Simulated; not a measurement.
## Charge state −1 of V_Ga-Bi_N in GaN (F-43m)

One charge state (−1) of a complex in GaN (F-43m), run in a cell of 54 host atoms with 1 site emptied and Bi put on another atom's site.

Calculated with an electronic-structure code; plane-wave PAW DFT, r2SCAN; relaxation and single points of a defect supercell at fixed charge in a uniform background.

## 1. Starting point

The cell holds 53 atoms: 26 Ga, 26 N and 1 Bi. Its edges and angles: a = 9.542 Å, b = 9.542 Å, c = 9.542 Å, α = 60.0°, β = 60.0°, γ = 60.0°. It derives from GaN (space group F-43m). Nearest the centre at fractional (0.375, 0.542, 0.708): Bi30 at 0.97 Å, Ga46 at 2.45 Å, N34 at 2.45 Å, Ga29 at 2.45 Å, Ga25 at 2.45 Å, N18 at 2.45 Å, N35 at 2.45 Å, N28 at 3.33 Å. The cell carries charge −1.

Structure file:

```xyz
53
Lattice="0.0000 6.7473 6.7473 6.7473 0.0000 6.7473 6.7473 6.7473 0.0000" Properties=species:S:1:pos:R:3 pbc="T T T"
Ga    0.0000    0.0000    0.0000
N     1.1245    1.1245    1.1245
Ga    2.2491    2.2491    0.0000
N     3.3736    3.3736    1.1245
Ga    4.4982    4.4982    0.0000
N     5.6227    5.6227    1.1245
Ga    2.2491    0.0000    2.2491
N     3.3736    1.1245    3.3736
Ga    4.4982    2.2491    2.2491
N     5.6227    3.3736    3.3736
Ga    6.7473    4.4982    2.2491
N     7.8718    5.6227    3.3736
Ga    4.4982    0.0000    4.4982
N     5.6227    1.1245    5.6227
Ga    6.7473    2.2491    4.4982
N     7.8718    3.3736    5.6227
Ga    8.9964    4.4982    4.4982
N    10.1209    5.6227    5.6227
Ga    0.0000    2.2491    2.2491
N     1.1245    3.3736    3.3736
Ga    2.2491    4.4982    2.2491
N     3.3736    5.6227    3.3736
Ga    4.4982    6.7473    2.2491
N     5.6227    7.8718    3.3736
Ga    2.2491    2.2491    4.4982
N     3.3736    3.3736    5.6227
Ga    4.4982    4.4982    4.4982
N     5.6227    5.6227    5.6227
Ga    6.7473    6.7473    4.4982
Bi    7.8718    7.8718    5.6227
Ga    4.4982    2.2491    6.7473
N     5.6227    3.3736    7.8718
Ga    6.7473    4.4982    6.7473
N     7.8718    5.6227    7.8718
N    10.1209    7.8718    7.8718
Ga    0.0000    4.4982    4.4982
N     1.1245    5.6227    5.6227
Ga    2.2491    6.7473    4.4982
N     3.3736    7.8718    5.6227
Ga    4.4982    8.9964    4.4982
N     5.6227   10.1209    5.6227
Ga    2.2491    4.4982    6.7473
N     3.3736    5.6227    7.8718
Ga    4.4982    6.7473    6.7473
N     5.6227    7.8718    7.8718
Ga    6.7473    8.9964    6.7473
N     7.8718   10.1209    7.8718
Ga    4.4982    4.4982    8.9964
N     5.6227    5.6227   10.1209
Ga    6.7473    6.7473    8.9964
N     7.8718    7.8718   10.1209
Ga    8.9964    8.9964    8.9964
N    10.1209   10.1209   10.1209
```

The host's dielectric constants go in as inputs: 6.00 for the electrons alone, 10.56 with the ions, computed on the host (DFPT, PBEsol, on the r2SCAN cell), and a cell off the functional's own equilibrium shifts the ionic part.

The cell's shortest repeat is 9.5 Å.

The run is spin-polarised, with the moment locked to 2 μB.

## 2. Geometry, r2SCAN

Random displacements of about 0.05 Å break the site symmetry at the start, so that the relaxation can reach a distorted minimum if there is one. Forces are taken on a 2×2×2 shifted mesh. The cell holds 1 electron more than the neutral one, with a uniform background that keeps it neutral on the whole. The moment is locked at 2 μB to get this spin state; other moments, where tried, are runs of their own.

Contents of qm1_M2.relax/input.yaml:

```yaml
crystal:
  lattice:
    - [0.0, 6.74729083, 6.74729083]
    - [6.74729083, 0.0, 6.74729083]
    - [6.74729083, 6.74729083, 0.0]
  atoms:
    - { symbol: Ga, position: [0.0, 0.0, 0.0] }
    - { symbol: "N", position: [0.08333333, 0.08333333, 0.08333333] }
    - { symbol: Ga, position: [0.0, 0.0, 0.33333333] }
    - { symbol: "N", position: [0.08333333, 0.08333333, 0.41666667] }
    - { symbol: Ga, position: [0.0, 0.0, 0.66666667] }
    - { symbol: "N", position: [0.08333333, 0.08333333, 0.75] }
    - { symbol: Ga, position: [0.0, 0.33333333, 0.0] }
    - { symbol: "N", position: [0.08333333, 0.41666667, 0.08333333] }
    - { symbol: Ga, position: [0.0, 0.33333333, 0.33333333] }
    - { symbol: "N", position: [0.08333333, 0.41666667, 0.41666667] }
    - { symbol: Ga, position: [0.0, 0.33333333, 0.66666667] }
    - { symbol: "N", position: [0.08333333, 0.41666667, 0.75] }
    - { symbol: Ga, position: [0.0, 0.66666667, 0.0] }
    - { symbol: "N", position: [0.08333333, 0.75, 0.08333333] }
    - { symbol: Ga, position: [0.0, 0.66666667, 0.33333333] }
    - { symbol: "N", position: [0.08333333, 0.75, 0.41666667] }
    - { symbol: Ga, position: [0.0, 0.66666667, 0.66666667] }
    - { symbol: "N", position: [0.08333333, 0.75, 0.75] }
    - { symbol: Ga, position: [0.33333333, 0.0, 0.0] }
    - { symbol: "N", position: [0.41666667, 0.08333333, 0.08333333] }
    - { symbol: Ga, position: [0.33333333, 0.0, 0.33333333] }
    - { symbol: "N", position: [0.41666667, 0.08333333, 0.41666667] }
    - { symbol: Ga, position: [0.33333333, 0.0, 0.66666667] }
    - { symbol: "N", position: [0.41666667, 0.08333333, 0.75] }
    - { symbol: Ga, position: [0.33333333, 0.33333333, 0.0] }
    - { symbol: "N", position: [0.41666667, 0.41666667, 0.08333333] }
    - { symbol: Ga, position: [0.33333333, 0.33333333, 0.33333333] }
    - { symbol: "N", position: [0.41666667, 0.41666667, 0.41666667] }
    - { symbol: Ga, position: [0.33333333, 0.33333333, 0.66666667] }
    - { symbol: Bi, position: [0.41666667, 0.41666667, 0.75] }
    - { symbol: Ga, position: [0.33333333, 0.66666667, 0.0] }
    - { symbol: "N", position: [0.41666667, 0.75, 0.08333333] }
    - { symbol: Ga, position: [0.33333333, 0.66666667, 0.33333333] }
    - { symbol: "N", position: [0.41666667, 0.75, 0.41666667] }
    - { symbol: "N", position: [0.41666667, 0.75, 0.75] }
    - { symbol: Ga, position: [0.66666667, 0.0, 0.0] }
    - { symbol: "N", position: [0.75, 0.08333333, 0.08333333] }
    - { symbol: Ga, position: [0.66666667, 0.0, 0.33333333] }
    - { symbol: "N", position: [0.75, 0.08333333, 0.41666667] }
    - { symbol: Ga, position: [0.66666667, 0.0, 0.66666667] }
    - { symbol: "N", position: [0.75, 0.08333333, 0.75] }
    - { symbol: Ga, position: [0.66666667, 0.33333333, 0.0] }
    - { symbol: "N", position: [0.75, 0.41666667, 0.08333333] }
    - { symbol: Ga, position: [0.66666667, 0.33333333, 0.33333333] }
    - { symbol: "N", position: [0.75, 0.41666667, 0.41666667] }
    - { symbol: Ga, position: [0.66666667, 0.33333333, 0.66666667] }
    - { symbol: "N", position: [0.75, 0.41666667, 0.75] }
    - { symbol: Ga, position: [0.66666667, 0.66666667, 0.0] }
    - { symbol: "N", position: [0.75, 0.75, 0.08333333] }
    - { symbol: Ga, position: [0.66666667, 0.66666667, 0.33333333] }
    - { symbol: "N", position: [0.75, 0.75, 0.41666667] }
    - { symbol: Ga, position: [0.66666667, 0.66666667, 0.66666667] }
    - { symbol: "N", position: [0.75, 0.75, 0.75] }
  host:
    repeats: [3, 3, 3]
    atoms:
      - { symbol: Ga, position: [0.0, 0.0, 0.0] }
      - { symbol: "N", position: [0.25, 0.25, 0.25] }
total_charge: -1
basis:
  ecutwfc: 500
  xc_grid: 2
hamiltonian:
  xc: r2scan
  pseudopotentials: { kind: paw, paw: { folder: soft_1 } }
kpoints:
  mp_grid: { grid: [2, 2, 2], shift: [0.5, 0.5, 0.5] }
magnetization:
  spin_polarized: true
  initial_magnetization: 2
  spin_locking: { lock_magnetization: hard }
scf:
  occupations: { method: fixed }
  max_iter: 80
output:
  forces: true
  charged_corrections:
    epsilon: 6.0
    static_epsilon: 10.56
    defect_position: [0.375, 0.541667, 0.708333]
relax:
  f_tol: 0.02
  max_steps: 80
  random_displacement: { amplitude: 0.05, seed: 607 }
checkpoint:
  write: "../qm1_M2.relax.run"
  compress: false
  write_wavefunctions: true
  write_every: 100000
```

Run with:

```console
$ dft run input.yaml --threads 4 --pin off --max-ram 15073MiB --backend cpu --events-out ev --progress --plain --runs-dir out
```

Numbers of over 12 decimals in the logs are rounded to 6 here.

What it wrote:

```text
[... repeated set-up lines and file paths are left out, and long positions are rounded to six places ...]
Warning: This run holds its total moment fixed (magnetization.spin_locking.lock_magnetization: hard) and mixes its density by anderson or broyden (scf.mixing.algorithm, typed or taken by auto). [...]
Engine: dft, aarch64-unknown-linux-gnu
Pseudopotentials: kind: paw
Pseudopotential: Ga, paw, valence charge 13, recommended cutoff 500 eV (meta_gga), soft_1/Ga.paw
Pseudopotential: N, paw, valence charge 5, recommended cutoff 500 eV (meta_gga), soft_1/N.paw
Pseudopotential: Bi, paw, valence charge 15, recommended cutoff 500 eV (meta_gga), soft_1/Bi.paw
Functional definition: r2SCAN
  parameter k0 = 0.174
  parameter k1 = 0.065
  parameter a1 = 4.9479
  exchange = r2scan_x(k0 = k0, k1 = k1, a1 = a1)
  correlation = r2scan_c
Crystal: 53 atoms, lattice volume = 614.353 Å³
Basis set: ecut = 500 eV, 15593 PW (Γ), exchange–correlation on 144×144×144 points (8 copies of the dense FFT grid, shifted against one another)
Bands: 296, of which v1, the nominal top of the filled ones, is band 242 counted from 1 (241 counted from 0)
Symmetry: 1 space group operations
k-points: 4 of 8 (time reversal used)
Non-local potential: Ga, projectors of the file, l = 0: 2, l = 1: 2, l = 2: 3, l = 3: 1
Non-local potential: N, projectors of the file, l = 0: 2, l = 1: 2, l = 2: 1
Non-local potential: Bi, projectors of the file, l = 0: 2, l = 1: 2, l = 2: 2, l = 3: 1
PAW form: soft (Blöchl's): semilocal exchange-correlation on the pseudo side does not see the compensation charge
PAW frozen core: Ga, regenerated for the run's functional (the file was generated under x = pbe(κ = 0.804, μ = 0.219515), c = pbe(β = 0.066725))
PAW frozen core: N, regenerated for the run's functional (the file was generated under x = pbe(κ = 0.804, μ = 0.219515), c = pbe(β = 0.066725))
PAW frozen core: Bi, regenerated for the run's functional (the file was generated under x = pbe(κ = 0.804, μ = 0.219515), c = pbe(β = 0.066725))
PAW one-centre angular grid: Ga, 590 points (default); XC on 160 Gauss nodes
PAW one-centre angular grid: N, 302 points (default); XC on 160 Gauss nodes
PAW one-centre angular grid: Bi, 590 points (default); XC on 160 Gauss nodes
Initial density: superposition of atomic densities (chi_scale 0.1, normalization cell, long waves kept (reshape's long-wave potential 0.24 eV rms))
Starting moments: Σ|m| = 2 μB on 53 of 53 sites
Initial wavefunctions: pseudopotential atomic-orbital guess
Functional: x = r2scan, c = r2scan; τ floored in thin density (d = 2e-4 eV/Å³)
SCF iter   1: F=—  HF=-120972.998525 eV  |F-HF|=—  |Δ(HF+E_count)|=         —  Δρ=5.42e-2 (↑5.14e-2 ↓5.42e-2)  dr2=5.88e1  dr2_τ=1.82e0  dr2_m=4.24e-1  M=2.000 μB ∫|m|=2.111 μB  β_m=1.20  ethr=3.10e-3  ⟨swp⟩=5.0  Hψ=8209  notcnv=0  defer=396
preconditioner: auto → Resta (q_TF=auto, 2.622 Å⁻¹)  ε∞=4.4  [insulator: Δε(μ)=0.022 eV  Ē_g=17.839 eV  n_scr=168 (ndim 8)  ℏωp=33.0 eV  f_vac=0.000  ε∞_Penn≈4.4]
spin=Collinear: Resta preconditioning applied to the charge; magnetization (m = ρ↑ − ρ↓) channel mixes plain (no charge-response kernel on spin).
SCF iter   2: F=—  HF=-120964.963697 eV  |F-HF|=—  |Δ(HF+E_count)|=    8.03e0  Δρ=3.40e-2 (↑3.40e-2 ↓3.33e-2)  dr2=2.21e1  dr2_τ=8.59e-2  dr2_m=1.76e-2  M=2.000 μB ∫|m|=2.333 μB  β_m=1.20  ethr=3.10e-3  ⟨swp⟩=2.0  Hψ=3856  notcnv=0  defer=405  κ⁻¹=1.0e0(r=1)
SCF iter   3: F=—  HF=-120963.798354 eV  |F-HF|=—  |Δ(HF+E_count)|=    1.17e0  Δρ=1.67e-2 (↑1.59e-2 ↓1.67e-2)  dr2=4.09e0  dr2_τ=2.25e-2  dr2_m=1.11e-2  M=2.000 μB ∫|m|=2.396 μB  β_m=1.20  ethr=3.10e-3  ⟨swp⟩=2.1  Hψ=3099  notcnv=0  defer=411  κ⁻¹=9.2e-2(r=2)
SCF iter   4: F=—  HF=-120963.907953 eV  |F-HF|=—  |Δ(HF+E_count)|=   1.10e-1  Δρ=9.06e-3 (↑9.02e-3 ↓9.06e-3)  dr2=1.22e0  dr2_τ=1.17e-2  dr2_m=1.37e-2  M=2.000 μB ∫|m|=2.346 μB  β_m=1.20  ethr=8.46e-4  ⟨swp⟩=2.0  Hψ=2622  notcnv=0  defer=408  κ⁻¹=1.9e-2(r=3)
SCF iter   5: F=—  HF=-120963.881090 eV  |F-HF|=—  |Δ(HF+E_count)|=   2.69e-2  Δρ=3.47e-3 (↑3.47e-3 ↓3.35e-3)  dr2=2.45e-1  dr2_τ=2.49e-3  dr2_m=1.51e-3  M=2.000 μB ∫|m|=2.303 μB  β_m=1.20  ethr=2.52e-4  ⟨swp⟩=2.4  Hψ=3705  notcnv=0  defer=416  κ⁻¹=5.3e-3(r=4)
SCF iter   6: F=—  HF=-120963.899377 eV  |F-HF|=—  |Δ(HF+E_count)|=   1.83e-2  Δρ=2.26e-3 (↑1.72e-3 ↓2.26e-3)  dr2=6.84e-2  dr2_τ=9.82e-4  dr2_m=4.48e-3  M=2.000 μB ∫|m|=2.304 μB  β_m=1.20  ethr=5.05e-5  ⟨swp⟩=2.0  Hψ=2730  notcnv=0  defer=416  κ⁻¹=1.3e-3(r=5)
SCF iter   7: F=—  HF=-120963.911955 eV  |F-HF|=—  |Δ(HF+E_count)|=   1.26e-2  Δρ=1.42e-3 (↑1.33e-3 ↓1.42e-3)  dr2=3.47e-2  dr2_τ=2.47e-4  dr2_m=7.72e-4  M=2.000 μB ∫|m|=2.301 μB  β_m=1.20  ethr=1.41e-5  ⟨swp⟩=2.0  Hψ=3838  notcnv=0  defer=416  κ⁻¹=4.2e-4(r=6)
SCF iter   8: F=—  HF=-120963.921484 eV  |F-HF|=—  |Δ(HF+E_count)|=   9.53e-3  Δρ=9.75e-4 (↑7.47e-4 ↓9.75e-4)  dr2=1.01e-2  dr2_τ=1.59e-4  dr2_m=8.30e-4  M=2.000 μB ∫|m|=2.301 μB  β_m=1.20  ethr=7.17e-6  ⟨swp⟩=2.2  Hψ=3696  notcnv=0  defer=416  κ⁻¹=1.2e-4(r=7)
SCF iter   9: F=—  HF=-120963.925180 eV  |F-HF|=—  |Δ(HF+E_count)|=   3.70e-3  Δρ=5.85e-4 (↑4.52e-4 ↓5.85e-4)  dr2=3.78e-3  dr2_τ=3.93e-5  dr2_m=2.14e-4  M=2.000 μB ∫|m|=2.303 μB  β_m=1.20  ethr=2.08e-6  ⟨swp⟩=2.0  Hψ=3760  notcnv=0  defer=416  κ⁻¹=2.8e-5(r=8)
[...]
relax step  14: F+E_penalty+E_count = -120981.06544010 eV  Δ(F+E_penalty+E_count) = -1.153e-7 eV  max|allowed force component| = 1.894e-2 eV/Å  Δτ_max = 0.0000 Å  (4 SCF iters, accepted)
NSCF: frozen V_eff on 4 k-points
the band table was solved once a step of the walk had ended and its energy, with any forces and stress, was formed, with the checks that follow a solve (9148 applications of the Hamiltonian). They found nothing against the state; [...]
iter 1 solved again at ethr=2.38e-12 eV; its pass at ethr=3.10e-3 eV (dr2=1.15e-8 eV) is discarded
SCF iter   1: F=—  HF=-120981.065440 eV  |F-HF|=—  |Δ(HF+E_count)|=         —  Δρ=7.97e-7 (↑7.97e-7 ↓7.14e-7)  dr2=1.16e-8  dr2_τ=4.65e-11  dr2_m=7.51e-11  M=2.000 μB ∫|m|=2.192 μB  β_m=1.20  ethr=2.38e-12  ⟨swp⟩=2.2  Hψ=7944  notcnv=0
SCF iter   2: F=-120981.065440 eV  HF=-120981.065440 eV  |F-HF|=1.59e-9  |Δ(HF+E_count)|=   1.67e-9  Δρ=5.87e-7 (↑5.66e-7 ↓5.87e-7)  dr2=7.21e-9  dr2_τ=2.68e-11  dr2_m=5.01e-12  M=2.000 μB ∫|m|=2.192 μB  ethr=2.38e-12  ⟨swp⟩=2.0  Hψ=4336  notcnv=0
SCF 15 converged in 2 iterations: F = -120981.065440 eV  dr2 = 7.21e-9
NSCF: frozen V_eff on 4 k-points
the band table was solved once a step of the walk had ended and its energy, with any forces and stress, was formed, with the checks that follow a solve (7048 applications of the Hamiltonian). They found nothing against the state; [...]
SCF converged after 2 iterations
Stability not checked: this state was not tested for a lower state beside it, because the mixer in use, unlike msr1, does not test its closes by its own steps (another_mixer; see scf.mixing.algorithm and scf.lower_state_search)
Magnetization: 2.0000 μB (243.0000 up, 241.0000 down)
Absolute magnetization: 2.1907 μB (∫|ρ↑−ρ↓|, with the PAW one-centre terms)
Spin contamination: 0.0111 ħ² per cell (⟨S²⟩ above its minimum at these occupations)
Per-site moments (μB) at R_I (Å): [(5.6270174455824964e-5, 0.803471), (0.000365471, 0.803769), (9.67522474665842e-5, 0.803338), [... 50 left out ...]
Free energy (F): -120981.065440 eV
Harris-Foulkes:  -120981.065440 eV  (|F-HF|=1.59e-9)
Internal energy: -120981.065440 eV  (E = F + TS)
E sigma→0 (E₀):  -120981.065440 eV
Fermi energy:    11.849109 (↑ 11.849109, ↓ 11.601719) eV
--- Per-component energies (eV) ---
  E_band       = -378.142993
  E_kinetic    = 6535.034168
  E_local      = -37768.008879  (includes V_loc(G=0)·N_el)
  E_nonlocal   = -971.733139
  E_hartree    = 23731.934121
  E_xc         = -3170.257678
  E_vxc        = -3807.227032  (∫ρ·V_xc dr)
  E_paw        = -66355.247938  (= ΣΔE_a)
  E_vpaw       = -12039.668081  (= ΣTr[D̂ρ^β])
  E_aug_tail   = 0.000635  (compensation charges beyond the density's cutoff)
  E_vtau       = 209.590124  (kinetic-family band-sum trace: ∫τ·v_τ [+ j·A + Jᵃ·Aᵃ] dr)
  E_ewald      = -42965.913708
  E_core_change = -16.873022  (= ΣΔE_core)
  E_smearing   = -0.000000  (= −TS)
  E_closure    = 0.000000  (closes the sum)
  E_deformation_potential = -18.254535  (in the stress; not in F)
  Σ components = -120981.065440   (vs F -120981.065440, Δ=0.00e0)
--- Forces (eV/Å), atoms counted from 1 ---
  atom   1  Ga    -0.00517654     0.00042742    -0.00078815
  atom   2  N     -0.00010079    -0.00140076     0.00042864
  [... 9 atoms left out ...]
  atom  12  N     -0.00408372    -0.00109206     0.00124151
  [... 5 atoms left out ...]
  atom  18  N     -0.00594588     0.00020959     0.00245062
  [... 6 atoms left out ...]
  atom  25  Ga     0.01158275    -0.01761393     0.01044537
  [... 2 atoms left out ...]
  atom  28  N      0.00253115    -0.00033445    -0.00356142
  atom  29  Ga     0.00492851    -0.00380268     0.00278277
  atom  30  Bi     0.00461264     0.01354979     0.00889197
  [... 2 atoms left out ...]
  atom  33  Ga    -0.00214279    -0.00837670    -0.00227153
  atom  34  N      0.00405598     0.00193929    -0.00554324
  atom  35  N     -0.00644946    -0.00444726    -0.00758326
  [... 10 atoms left out ...]
  atom  46  Ga     0.01005860    -0.01895666     0.01277624
  [... 7 atoms left out ...]
  max |Σ_I F_I| component: 9.83e-4 eV/Å
--- Charged-cell corrections in eV (Makov–Payne, q = -1.000 e, ε = 10.560) ---
  F (periodic)     = -120981.065440  (uncorrected; the corrections below are reported, never added to it)
  E_corr1          = +0.231646  (monopole, q²α_M/2εL)
  F Makov-Payne    = -120980.833794  (F + E_corr1; no measured alignment; for a localised charge, not one spread in a band: unchecked)
  no potential alignment in this run, which stands beside a crystal: run the host's input off dft write-host-input, and read the two finished runs by dft place-levels (neither reads a slab, a wire or a sheet, whose cell leaves a vacuum)
--- Band table (eV; the first three rows and the last of 8) ---
  k-point 0 ↑: bands = ["-12.2698", "-12.2664", "-12.1904", "-12.1869", [... 288 left out ...] "19.2091", "19.3046", "19.4465", "19.7941"]
  k-point 1 ↑: bands = ["-12.2698", "-12.2664", "-12.1904", "-12.1869", [... 288 left out ...] "19.0123", "19.1371", "19.1919", "19.3986"]
  [... further k-points left out ...]
--- Relaxed structure (14 steps of the walk, 13 accepted, 0 SCFs on fresh bases) ---
  F+E_penalty+E_count = -120981.06544010 eV   max|allowed force component| = 1.894e-2 eV/Å
  atoms:
    - { symbol: Ga, position: [0.001906, -0.004652, 0.000639] }
    - { symbol: N, position: [0.085063, 0.078504, 0.084427] }
    [... 9 atoms left out ...]
    - { symbol: N, position: [0.083409, 0.411657, 0.751326] }
    [... 5 atoms left out ...]
    - { symbol: N, position: [0.059113, 0.756901, 0.758219] }
    [... 6 atoms left out ...]
    - { symbol: Ga, position: [0.338040, 0.328070, -0.005669] }
    [... 2 atoms left out ...]
    - { symbol: N, position: [0.418707, 0.411656, 0.416003] }
    - { symbol: Ga, position: [0.339646, 0.327618, 0.672219] }
    - { symbol: Bi, position: [0.353672, 0.607925, 0.686365] }
    [... 2 atoms left out ...]
    - { symbol: Ga, position: [0.335772, 0.662098, 0.331610] }
    - { symbol: N, position: [0.425571, 0.756897, 0.391743] }
    - { symbol: N, position: [0.425903, 0.757208, 0.758512] }
    [... 10 atoms left out ...]
    - { symbol: Ga, position: [0.661670, 0.328050, 0.670704] }
    [... 7 atoms left out ...]
```

The job ended after 25 min (4 threads of Arm Neoverse V2, shared host; peak memory 6.1 GiB).

The steps of the relaxation:

```tsv
step	energy less that of the first step (eV)	largest force component (eV/Å)
1	0.0000	17.0316
2	-10.4537	6.6087
3	-13.7381	4.2845
4	-15.4839	2.5574
5	-16.2959	1.2818
6	-16.7510	0.9036
7	-16.9997	0.4743
8	-17.0619	0.3865
9	-17.1103	0.2300
10	-17.0389	0.8389
11	-17.1363	0.1000
12	-17.1373	0.0768
13	-17.1393	0.0189
14	-17.1393	0.0189
```

Relaxation step 10 was tried and not accepted.

The atoms that moved most (Å, from the sites as typed, ahead of the random displacement, the mean shift of all atoms taken out):

```tsv
atom	dx	dy	dz	length
Bi30	0.864	-0.852	0.864	1.490
N35	0.109	0.122	0.109	0.197
N18	0.105	-0.106	-0.118	0.190
N34	-0.118	-0.106	0.105	0.190
Ga29	0.002	0.083	0.003	0.083
Ga46	-0.005	-0.004	-0.071	0.071
Ga25	-0.070	-0.004	-0.005	0.071
N8	-0.008	0.018	-0.040	0.044
```

The largest force component ends at 0.0189 eV/Å, within the tolerance of 0.02 eV/Å. The energy fell by 17.14 eV, counted from the randomly displaced start.

The atoms nearest to the centre after the run:

```tsv
atom	distance (Å)
Bi30	0.516
Ga29	2.432
Ga25	2.433
Ga46	2.437
N18	2.623
N34	2.628
N35	2.629
Ga13	3.337
Ga31	3.337
Ga17	3.338
Ga52	3.341
Ga33	3.342
Ga50	3.343
N26	3.350
N47	3.353
N12	3.354
```

(Continued in part 2 of 2.)

[Logs are printed without paths, hosts, clocks, repeated set-up lines and the standing remarks that a program may print on its own settings, such as how far it seeks lower states.]

[Hosts, paths, dates, database ids (printed as entryN), source tags and the programs' standing remarks are cut or masked in the printed files.]

[A defect's name tells the site on which it was built; relaxed atoms can leave that site.]

[For some hosts the program warned that the k-mesh of the response run may be too coarse for force constants and the static dielectric constant; such warnings are not shown here.]
